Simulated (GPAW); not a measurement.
# Quasiparticle gap of TlBr (Fm-3m) in GPAW

Wanted: ground state, empty states, screening and self-energy for TlBr (Fm-3m).

Calculated with GPAW 26.7.0; LDA and many-body steps on it, plane waves.

Most raw output is cut from this account.

### 1. The starting structure

The structure is cubic, space group Fm-3m (No. 225). The conventional cell has a = 6.684 Å, b = 6.684 Å, c = 6.684 Å, α = 90.00°, β = 90.00°, γ = 90.00°. Nearest to Tl lie 6 Br at 3.34 Å. Nearest to Br lie 6 Tl at 3.34 Å. Farther neighbours and most contacts between anions are not listed.

The cell and positions are those that the Materials Project relaxed with its own functionals (PBE, PBE+U or r2SCAN), kept fixed. This is not the form that TlBr usually takes at ambient conditions. Spin-orbit coupling is left out unless a step names it.

### 2. Ground state

This step: GPAW 26.7.0; DFT, LDA, plane waves, PAW.

The ground-state density comes first.

run.py

```python
import json
import numpy as np
from gpaw.mpi import world
from ase import Atoms
from gpaw import GPAW, PW, FermiDirac

atoms = Atoms(['Tl', 'Br'],
    cell=[[0.0000000000, 3.3420417635, 3.3420417635],
      [3.3420417635, 0.0000000000, 3.3420417635],
      [3.3420417635, 3.3420417635, 0.0000000000]],
    scaled_positions=[[0.0000000000, 0.0000000000, 0.0000000000],
      [0.5000000000, 0.5000000000, 0.5000000000]],
    pbc=(True, True, True))
calc = GPAW(mode=PW(450),
    xc='LDA',
    kpts={'size': (6, 6, 6), 'gamma': True},
    occupations=FermiDirac(0.001),
    nbands=-7,
    convergence={'density': 1e-6, 'bands': -3},
    maxiter=100,
    txt='gs.txt')
atoms.calc = calc
res = {'energy': atoms.get_potential_energy()}
kpts = calc.get_ibz_k_points()
res['kpts'] = kpts
res['eigenvalues'] = [calc.get_eigenvalues(kpt=k) for k in range(len(kpts))]
res['n_electrons'] = calc.get_number_of_electrons()
calc.write('gs.gpw')

if world.rank == 0:
    with open('result.json', 'w') as f:
        json.dump(res, f, default=lambda x: x.tolist())
```

The run is started by

```bash
> mpirun -n 4 gpaw python run.py
```

Wall time 5.3 s (4 MPI ranks of Arm Neoverse V1, shared host); peak memory 0.6 GiB; 21 s of CPU time.

This step gave:

```yaml
total_energy: -6.678 eV
gap: 1.916 eV
k_of_the_valence_top: 0.5, 0.5, 0.5
k_of_the_conduction_bottom: 0.5, 0.5, 0.5
least_direct_gap: 1.916 eV
```

The gap is direct, at (0.500, 0.500, 0.500).

### 3. Empty states on the mesh, 4×4×4 mesh, 131 bands

The sums over transitions need many empty states on a uniform mesh; this step solves for them.

run.py

```python
import json
import numpy as np
from gpaw.mpi import world
from gpaw import GPAW

calc = GPAW('gs.gpw').fixed_density(kpts={'size': (4, 4, 4), 'gamma': True},
    parallel={'domain': 1, 'band': 1},
    txt='nscf.txt')
calc.diagonalize_full_hamiltonian(nbands=131)
calc.write('full.gpw', mode='all')
res = {}
kpts = calc.get_ibz_k_points()
res['kpts'] = kpts
res['eigenvalues'] = [calc.get_eigenvalues(kpt=k) for k in range(len(kpts))]
res['n_electrons'] = calc.get_number_of_electrons()

if world.rank == 0:
    with open('result.json', 'w') as f:
        json.dump(res, f, default=lambda x: x.tolist())
```

The run is started by

```bash
> mpirun -n 4 gpaw python run.py
```

Run time: 13 s. Hardware: 4 MPI ranks; peak memory 1.4 GiB; 53 s of CPU time.

Numbers from this step:

```yaml
gap: 1.916 eV
k_of_the_valence_top: 0.5, 0.5, 0.5
k_of_the_conduction_bottom: 0.5, 0.5, 0.5
least_direct_gap: 1.916 eV
k_points_computed: 8
lowest_point_of_the_top_converged_band_above_the_valence_top: 72.3754 eV
```

On this mesh the gap is 1.916 eV.

### 4. Screening and self-energy, 4×4×4 mesh, 121 bands, screening to 80 eV

Now the one-shot GW correction: screening in the RPA, then the self-energy of the levels asked for.

This step: G0W0 on LDA, plane waves, PAW.

run.py

```python
import json
import numpy as np
from gpaw.mpi import world
from gpaw.response.g0w0 import G0W0

gw = G0W0('full.gpw',
    filename='gw',
    kpts=[0, 7],
    bands=(8, 12),
    ecut=80,
    nbands=121,
    integrate_gamma='WS',
    ppa=True)
gw.calculate()
res = {mode: {k: v for k, v in r.items() if k != 'sigma_eskwn'}
       for mode, r in gw.all_results.items()}

if world.rank == 0:
    with open('result.json', 'w') as f:
        json.dump(res, f, default=lambda x: x.tolist())
```

The run is started by

```bash
> mpirun -n 4 gpaw python run.py
```

Elapsed: 32 s, on 4 MPI ranks; peak memory 1.2 GiB; 2.1 min of CPU time.

This step gave:

```
G0W0 gap on the points computed              : 2.988 eV
least direct G0W0 gap on the computed points : 2.988 eV
Z at the valence top                         : 0.8013
Z at the conduction bottom                   : 0.8308
starting gap on the mesh                     : 1.916 eV
k of the valence top                         : 0.5, 0.5, 0.5
k of the conduction bottom                   : 0.5, 0.5, 0.5
```

The gap on the mesh goes from 1.92 eV to 2.99 eV, a correction of +1.07 eV.

Limits: finite bands, cutoff and mesh; no spin-orbit coupling. v1 is the top filled band, c1 the lowest empty one. The levels before and after the correction (eV, zero at the valence-band top of each column):

|  | conduction bottom | valence top |
| --- | --- | --- |
| Kohn-Sham | 1.92 | 0.00 |
| G0W0 | 2.99 | 0.00 |

|  | level | energy (eV) |
| --- | --- | --- |
| Kohn-Sham | (0.5 0.5 0.5) v2 | -1.433 |
| Kohn-Sham | (0.5 0.5 0.5) v1 | 0.000 |
| Kohn-Sham | (0.5 0.5 0.5) c1 | 1.916 |
| Kohn-Sham | (0.5 0.5 0.5) c2 | 3.962 |
| G0W0 | (0.5 0.5 0.5) v2 | -1.725 |
| G0W0 | (0.5 0.5 0.5) v1 | 0.000 |
| G0W0 | (0.5 0.5 0.5) c1 | 2.988 |
| G0W0 | (0.5 0.5 0.5) c2 | 5.276 |

### 5. Where the time went

Times are wall times on 4 MPI ranks of Arm Neoverse V1, shared host, good to a factor of about two.

| step | time | share | memory (GiB) |
| --- | --- | --- | --- |
| ground state | 5.3 s | 11 % | 0.6 |
| empty states on the mesh | 13 s | 26 % | 1.4 |
| screening and self-energy | 32 s | 63 % | 1.2 |

### 6. Results

```yaml
lda_gap: 1.92 eV, direct
g0w0_gap_on_the_mesh: 2.99 eV
gw_settings: 4×4×4 mesh, 121 bands, screening to 80 eV, Godby-Needs plasmon pole
known_limits: not at the basis limit; no spin-orbit coupling
```

What this shows: G0W0 moves the gap on the mesh from 1.92 eV to 2.99 eV (+1.07 eV), with Z of 0.80 and 0.83 at the edges. Only 2 of the mesh's irreducible points were corrected, so a valley elsewhere could overtake. The dearest step here is «screening and self-energy». Bands and cutoff are finite, so the gap is not at the basis limit. The miss can reach some tenths of an eV and take either sign; the mesh is an error of its own. These stock PAW sets were not made for GW; the filled d or f shell of Br lies in the frozen core, which bears on start and correction. In the G0W0 run levels were corrected at 2 k points alone, so a gap called «on the mesh» is the least over those, and an edge elsewhere would be missed. Where an edge is built on 6p states of lead, bismuth or thallium, scalar-relativistic gaps usually stand too wide, by a few tenths to over one eV. The many-body steps are scalar-relativistic: spin-orbit coupling is not in them.

[Paths, hosts, dates, memory and timing lines, banners, echoed tables and standing remarks are left out of the program output.]

[Logs are printed without paths, hosts, clocks, repeated set-up lines and the standing remarks that a program may print on its own settings, such as how far it seeks lower states.]

[Runs of the session that timed out or met a known fault of the program may be left out.]

[Hosts, paths, dates, database ids (printed as entryN), source tags and the programs' standing remarks are cut or masked in the printed files.]
